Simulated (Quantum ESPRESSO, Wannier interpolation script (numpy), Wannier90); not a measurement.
# TiNi: intrinsic spin Hall effect, part 2 of 2

Aim: the intrinsic spin Hall conductivity of TiNi and its change with filling.

Quantum ESPRESSO and Wannier90; PBE, plane waves, spinors with spin–orbit coupling; Wannier interpolation.

So far. Step 2 (SCF on spinors): The moments are lost.

### 7. Check of the interpolation

Level of this step: PBE plane-wave DFT on spinors with spin-orbit coupling, PseudoDojo norm-conserving fully relativistic potentials; Wannier interpolation (Wannier90).

Before any sum the model is held against the path.

w.win reads:

```
(the same file with)
geninterp = true
```

On the command line:

```
$ OMP_NUM_THREADS=1 postw90.x w > geninterp.out
```

What it wrote:

```text
[excerpt: banners, tables of k-points and intermediate centres left out]
                                    SYSTEM
                                    ------
                              Lattice Vectors (Ang)
                    a_1     2.735803   0.000000   0.000000
                    a_2     0.000000   2.735803   0.000000
                    a_3     0.000000   0.000000   3.581410
                   Unit Cell Volume:      26.80549  (Ang^3)
                        Reciprocal-Space Vectors (Ang^-1)
                    b_1     2.296651   0.000000   0.000000
                    b_2     0.000000   2.296651   0.000000
                    b_3     0.000000   0.000000   1.754389
 *----------------------------------------------------------------------------*
 |   Site       Fractional Coordinate          Cartesian Coordinate (Ang)     |
 +----------------------------------------------------------------------------+
 | ti   1   0.50000   0.50000   0.50000   |    1.36790   1.36790   1.79070    |
 | ni   1   0.00000   0.00000   0.00000   |    0.00000   0.00000   0.00000    |
 *----------------------------------------------------------------------------*
 *-------------------------------- POSTW90 -----------------------------------*
 |  Number of Wannier Functions               :                36             |
 |  Number of electrons per state             :                 1             |
 |  Scissor shift applied to conduction bands :             0.000             |
 |  Number of valence bands                   :       not defined             |
 |  Fermi energy (eV)                         :             0.000             |
 |  Output verbosity (1=low, 5=high)          :                 1             |
 |  Timing Level (1=low, 5=high)              :                 1             |
[... cut ...]
 *----------------------------------------------------------------------------*
 *----------------------------------------------------------------------------*
 *------------------------Generic Band Interpolation--------------------------*
 |  Compute Properties at given k-points      :                 T             |
 |  Calculate band gradients                  :                 F             |
 |  Write data into a single file             :                 T             |
 *----------------------------------------------------------------------------*
 *---------------------------------- K-MESH ----------------------------------*
 +----------------------------------------------------------------------------+
 |                    Distance to Nearest-Neighbour Shells                    |
 |                    ------------------------------------                    |
 |          Shell             Distance (Ang^-1)          Multiplicity         |
 |          -----             -----------------          ------------         |
 +----------------------------------------------------------------------------+
 | The b-vectors are chosen automatically                                     |
 | The following shells are used:                       1,  2                 |
 +----------------------------------------------------------------------------+
 |                        Shell   # Nearest-Neighbours                        |
 |                        -----   --------------------                        |
 |                          1               2                                 |
 |                          2               4                                 |
 +----------------------------------------------------------------------------+
 | Completeness relation is fully satisfied [Eq. (B1), PRB 56, 12847 (1997)]  |
 +----------------------------------------------------------------------------+
 |                  b_k Vectors (Ang^-1) and Weights (Ang^2)                  |
 |                  ----------------------------------------                  |
 |            No.         b_k(x)      b_k(y)      b_k(z)        w_b           |
 |            ---        --------------------------------     --------        |
 +----------------------------------------------------------------------------+
 |                           b_k Directions (Ang^-1)                          |
 |                           -----------------------                          |
 |            No.           x           y           z                         |
 |            ---        --------------------------------                     |
 +----------------------------------------------------------------------------+
 Reading restart information from file w.chk :
 written on   at 21:44:53 ... done
 *---------------------------------------------------------------------------*
 |                      Generic Band Interpolation routines                  |
 *---------------------------------------------------------------------------*
 |                                All done.                                  |
 *---------------------------------------------------------------------------*
 *===========================================================================*
 *===========================================================================*
 All done: postw90 exiting
```

Wannier model against the run's bands. Electronic bands along the path, in eV, zero at the Fermi level; # counts the bands kept:

```tsv
point	#11	#12	#13	#14	#15	#16	#17	#18
Γ	-1.19	-1.19	-0.30	-0.30	0.64	0.64	2.88	2.88
halfway	-1.44	-1.44	-0.11	-0.11	0.37	0.37	0.91	0.91
X	-1.47	-1.47	-0.80	-0.80	-0.40	-0.40	0.46	0.46
halfway	-0.57	-0.57	0.03	0.03	0.94	0.94	1.25	1.25
M	0.05	0.05	2.10	2.10	2.11	2.11	2.12	2.12
halfway	-1.70	-1.70	0.72	0.72	0.82	0.82	1.03	1.03
Γ	-1.19	-1.19	-0.30	-0.30	0.64	0.64	2.88	2.88
halfway	-1.16	-1.16	-0.64	-0.64	-0.31	-0.31	2.35	2.35
Z	-1.55	-1.55	-1.12	-1.12	-1.07	-1.07	1.76	1.76
halfway	-1.62	-1.62	-1.54	-1.54	0.00	0.00	1.65	1.65
R	-0.26	-0.26	-0.01	-0.01	0.18	0.18	0.56	0.56
```

The same for DFT:

```tsv
point	#11	#12	#13	#14	#15	#16	#17	#18
Γ	-1.19	-1.19	-0.30	-0.30	0.64	0.64	2.88	2.88
X	-1.47	-1.47	-0.78	-0.78	-0.41	-0.41	0.39	0.39
M	0.08	0.08	2.11	2.11	2.12	2.12	2.13	2.13
Γ	-1.19	-1.19	-0.30	-0.30	0.64	0.64	2.88	2.88
Z	-1.55	-1.55	-1.12	-1.12	-1.07	-1.07	1.76	1.76
R	-0.27	-0.27	-0.03	-0.03	0.18	0.18	0.56	0.56
```

This step gave:

```yaml
miss_along_the_path_near_the_fermi_energy_r_m_s: 0.0126 eV
miss_along_the_path_near_the_fermi_energy_largest: 0.0673 eV
```

### 8. Sums over the zone

The spin Berry curvature peaks sharply where spin–orbit coupling splits states near the Fermi energy, so the sum is repeated on finer meshes, and a temperature smooths the occupation step.

A script takes Wannier90's subspace and gauge as they are, with no iterations of its own, and reads the exact spin matrices. Pairs of states closer than 0.02 eV are damped in the spin and orbital sums (the key broadening serves the optics alone). Meshes are rounded to multiples of the Wannier mesh, and the results are averaged over the point group, which imposes its zeros and equalities. Vectors are given as (σ_yz, σ_zx, σ_xy). The axis is that of the majority spin, which the programs print as a positive magnetization (up less down electrons); the magnetic moment of electrons points against their spin, so papers that count along it give the other sign.

berry.in reads:

```
seed = w
model = wannier90
reduce_mesh = true
fermi_energy = 16.40278
temperature = 300
threads = 4
electrons = 14
meshes = 25 25 20  50 50 40  75 75 60
outer_window = 8.56 64.33
frozen_window = 8.56 19.4
broadening = 0.1
```

On the command line:

```
$ python berry.py berry.in
```

What it wrote:

```text
Wannier interpolation of Berry-phase quantities

 bands 74, functions 36, k-points 100 (5 5 4), neighbours 6
 states in the outer window: 70 to 72; frozen: 18 to 24
 subspace: Omega_I = 22.4080 A^2 [...]; least singular value of the projections 1.44e-01; [...]; share on the trial orbitals 0.9829
 total spread 40.2271 A^2
   n      centre (A)                     spread (A^2)
   1    1.3679    1.3679    1.7907     1.9845
   2    1.3679    1.3679    1.7907     1.9845
   3    1.3679    1.3679    1.7907     2.0018
   4    1.3679    1.3679    1.7907     2.0018
   5    1.3679    1.3679    1.7907     1.9303
   6    1.3679    1.3679    1.7907     1.9303
[...]
sums are averaged over 32 operations of the point group (16 with time reversal)
 Fermi level of the model for 14 electrons at 300 K: 16.3880 eV (-15 meV from the typed one)
 model ready after 8 s

 anomalous Hall conductivity at the Fermi level (S/cm)
   mesh            T = 0: yz          zx          xy    |  T: yz          zx          xy       seconds   points summed
   25   25   20          0.0         0.0         0.0  |         0.0         0.0         0.0       8.7     12500
   50   50   40          0.0         0.0         0.0  |         0.0         0.0         0.0       8.9     12600
   75   75   60          0.0         0.0         0.0  |         0.0         0.0         0.0      20.6     28800
 mesh 25 25 20: spin Hall z:xy x:yz y:zx     219.9      75.2      73.9; orbital    3446.0    3414.3    2812.1; Nernst   0.000   0.000   0.000
 mesh 50 50 40: spin Hall z:xy x:yz y:zx     737.4      82.6      79.8; orbital    3225.5    3333.4    3153.7; Nernst   0.000   0.000   0.000
 mesh 75 75 60: spin Hall z:xy x:yz y:zx     215.5      74.9      70.9; orbital    3311.9    3368.7    3017.8; Nernst   0.000   0.000   0.000
 largest part removed by the averaging on the shifted mesh 25 25 20 (noise of model and mesh): ahc 0, shc 14, ohc 346

 at the Fermi level, T = 300 K: states below 14.000, density of states 2.519 /eV a cell
[...]
plasma energies xx yy zz (eV):    5.563    5.563    6.155
[...]
spin Hall conductivity ((hbar/e) S/cm); rows current, columns field
   x         0.0        0.0        0.0
             0.0        0.0       74.9
             0.0      -70.9        0.0
   y         0.0        0.0      -74.9
             0.0        0.0        0.0
            70.9        0.0        0.0
   z         0.0      215.5        0.0
          -215.5        0.0        0.0
             0.0        0.0        0.0
 orbital (atom-centred) Hall conductivity ((hbar/e) S/cm); rows current, columns field
   x         0.0        0.0        0.0
             0.0        0.0     3368.7
             0.0    -3017.8        0.0
   y         0.0        0.0    -3368.7
             0.0        0.0        0.0
          3017.8        0.0        0.0
   z         0.0     3311.9        0.0
         -3311.9        0.0        0.0
             0.0        0.0        0.0
[...]
done after 46 s
```

It took 46 s on 4 threads; peak memory 0.46 GiB; 2.9 min of CPU time.

The model follows the run's bands within 1.5 eV of the Fermi energy to 13 meV r.m.s. and 67 meV at worst, inside the 50 and 400 meV that were set as limits.

On the meshes from coarse to fine the spin Hall component z:xy at 300 K reads 220, 737 and 216 (hbar/e) S/cm. The last step changes it by about 242 %, so the sum is not converged.

T = 300 K, mesh [75, 75, 60]. The spin Hall conductivity by shift of the Fermi energy, zero at the neutral filling; values in (hbar/e) S/cm:

```tsv
shift of the Fermi energy (eV)	z:xy	x:yz	y:zx
-1.50	283	495	533
-1.35	165	297	291
-1.20	139	228	208
-1.05	103	192	175
-0.95	77.7	170	151
-0.80	47.1	150	132
-0.65	54	157	161
-0.50	51.7	131	140
-0.35	56.3	141	150
-0.20	115	105	110
-0.05	228	64.5	64
0.00	216	74.9	70.9
0.05	171	98.7	91.6
0.20	407	94.9	91.7
0.35	228	30.9	27.9
0.50	97.5	-51.9	-55.7
0.65	49.1	-5.7	-5.8
0.80	30.4	83.7	87
0.95	-6.2	88.1	91.7
1.05	-64.8	36.8	37.7
1.20	-33.3	32.4	28.3
1.35	-5.4	38.7	34.4
1.50	19.6	35.7	32.4
```

Lorentzian half width 0.1 eV; sound only where both levels lie in the frozen window. Interband conductivity against photon energy:

```tsv
photon energy (eV)	Re xx = Re yy (S/cm)	Re zz (S/cm)
0.000	1933	1306
0.200	3115	2016
0.400	4868	3064
0.600	5087	2393
0.800	5018	2032
1.000	4883	2078
1.200	4648	2294
1.400	4373	2441
1.600	4316	2767
1.800	4310	3285
2.000	4605	4295
2.200	4951	5258
2.400	5994	5482
2.600	7153	5734
2.800	7393	6386
3.000	7285	6699
3.200	7490	6790
3.400	8265	6961
3.600	7815	7646
3.800	7219	8222
4.000	6866	8141
4.200	7022	7907
4.400	7196	6382
4.600	6844	5555
4.800	7130	5358
5.000	6607	4622
5.200	4676	4370
5.400	3677	4339
5.600	3215	4349
5.800	2989	3936
6.000	3002	3436
```

### 9. Spin Hall conductivity by postw90

postw90 gives one component by its own formula, as a check of size and sign.

w.win reads:

```
(the same file with)
berry = true
berry_task = shc
shc_method = qiao
berry_kmesh = 20 20 16
shc_alpha = 1
shc_beta = 2
shc_gamma = 3
kubo_adpt_smr = false
kubo_smr_fixed_en_width = 0.05
fermi_energy_min = 15.4028
fermi_energy_max = 17.4028
fermi_energy_step = 0.1
```

On the command line:

```
$ OMP_NUM_THREADS=1 mpirun -n 4 postw90.x w > shc.out
```

What it wrote:

```text
[excerpt: banners, tables of k-points and intermediate centres left out]
                                    SYSTEM
                                    ------
                              Lattice Vectors (Ang)
                    a_1     2.735803   0.000000   0.000000
                    a_2     0.000000   2.735803   0.000000
                    a_3     0.000000   0.000000   3.581410
                   Unit Cell Volume:      26.80549  (Ang^3)
                        Reciprocal-Space Vectors (Ang^-1)
                    b_1     2.296651   0.000000   0.000000
                    b_2     0.000000   2.296651   0.000000
                    b_3     0.000000   0.000000   1.754389
 *----------------------------------------------------------------------------*
 |   Site       Fractional Coordinate          Cartesian Coordinate (Ang)     |
 +----------------------------------------------------------------------------+
 | ti   1   0.50000   0.50000   0.50000   |    1.36790   1.36790   1.79070    |
 | ni   1   0.00000   0.00000   0.00000   |    0.00000   0.00000   0.00000    |
 *----------------------------------------------------------------------------*
 *-------------------------------- POSTW90 -----------------------------------*
 |  Number of Wannier Functions               :                36             |
 |  Number of electrons per state             :                 1             |
 |  Scissor shift applied to conduction bands :             0.000             |
 |  Number of valence bands                   :       not defined             |
 |  Fermi energy     :      21 steps from   15.403 to   17.403 eV             |
 |  Output verbosity (1=low, 5=high)          :                 1             |
 |  Timing Level (1=low, 5=high)              :                 1             |
[... cut ...]
 +----------------------------------------------------------------------------+
 | Completeness relation is fully satisfied [Eq. (B1), PRB 56, 12847 (1997)]  |
 +----------------------------------------------------------------------------+
 |                  b_k Vectors (Ang^-1) and Weights (Ang^2)                  |
 |                  ----------------------------------------                  |
 |            No.         b_k(x)      b_k(y)      b_k(z)        w_b           |
 |            ---        --------------------------------     --------        |
 +----------------------------------------------------------------------------+
 |                           b_k Directions (Ang^-1)                          |
 |                           -----------------------                          |
 |            No.           x           y           z                         |
 |            ---        --------------------------------                     |
 +----------------------------------------------------------------------------+
 Reading restart information from file w.chk :
 written on   at 21:44:53 ... done
 Reading overlaps from w.mmn in get_AA_R
 Reading spin matrices from w.spn in get_SS_R : Created
 Reading spin matrices from w.spn in get_SHC_R : Created
 Reading overlaps from w.mmn in get_SHC_R
 Properties calculated in module  b e r r y
   * Spin Hall Conductivity
     Qiao's SHC (Phys.Rev.B 98.214402)
     Fermi energy scan
 Calculation started
 Interpolation grid: 20 20 16
 Using fixed smearing
       fixed smearing width    0.050 eV
 Output data files related to Spin Hall conductivity:
   * w-shc-fermiscan.dat
 All done: postw90 exiting
```

T = 0 K, mesh [20, 20, 16]. The spin Hall conductivity, z:xy by shift of the Fermi energy, zero at the Fermi energy typed for the model:

```tsv
shift of the Fermi energy (eV)	spin Hall conductivity, z:xy ((hbar/e) S/cm)
-1.000	90.5
-0.900	72.7
-0.800	66.9
-0.700	10.8
-0.600	57.5
-0.500	57.5
-0.400	60.6
-0.300	35.6
-0.200	232
-0.100	197
0.000	2971
0.100	83.1
0.200	301
0.300	427
0.400	107
0.500	92.1
0.600	84
0.700	45.2
0.800	-95.6
0.900	33.4
1.000	-86.8
```

The scan is centred on the Fermi energy typed for the model. At zero temperature and on this coarse mesh it is a rough check: at zero shift it gives 2971, and the dense sum at 300 K gave 216 for this component. The two also damp close pairs of states differently (0.05 and 0.02 eV), which matters where spin–orbit splittings are that small.

### 10. Outcome

* state: non-magnetic
* spin Hall conductivity z:xy (spin:current,field) at 300 K: 216 (hbar/e) S/cm
* Wannier functions: 36, miss along the path 13 meV r.m.s. near the Fermi energy

In words: The spin Hall conductivity z:xy is 216 (hbar/e) S/cm (in doubt, see below). In doubt: the spin Hall value (not converged in the mesh). Only the intrinsic part is computed; wherever there are carriers, scattering adds side-jump and skew parts of either sign. The typed moments were lost or fell under 0.15 μB, so the values are those of a state taken as non-magnetic. The cell comes from a database of computed structures and need not be a phase that has been made.

[Logs and program files are shortened in this print: banners, set-up blocks, solver, clock and traceback lines can be left out without a mark of their own.]

[Logs are printed without paths, hosts, clocks, repeated set-up lines and the standing remarks that a program may print on its own settings, such as how far it seeks lower states.]

[Hosts, paths, dates, database ids (printed as entryN), source tags and the programs' standing remarks are cut or masked in the printed files.]

[Where a cell is said to come from a database of computed structures, the database is the Materials Project.]

[Lattice constants of own cells that a recipe calls measured were typed without a cited source.]

[This study's Quantum ESPRESSO runs used version 7.5.]
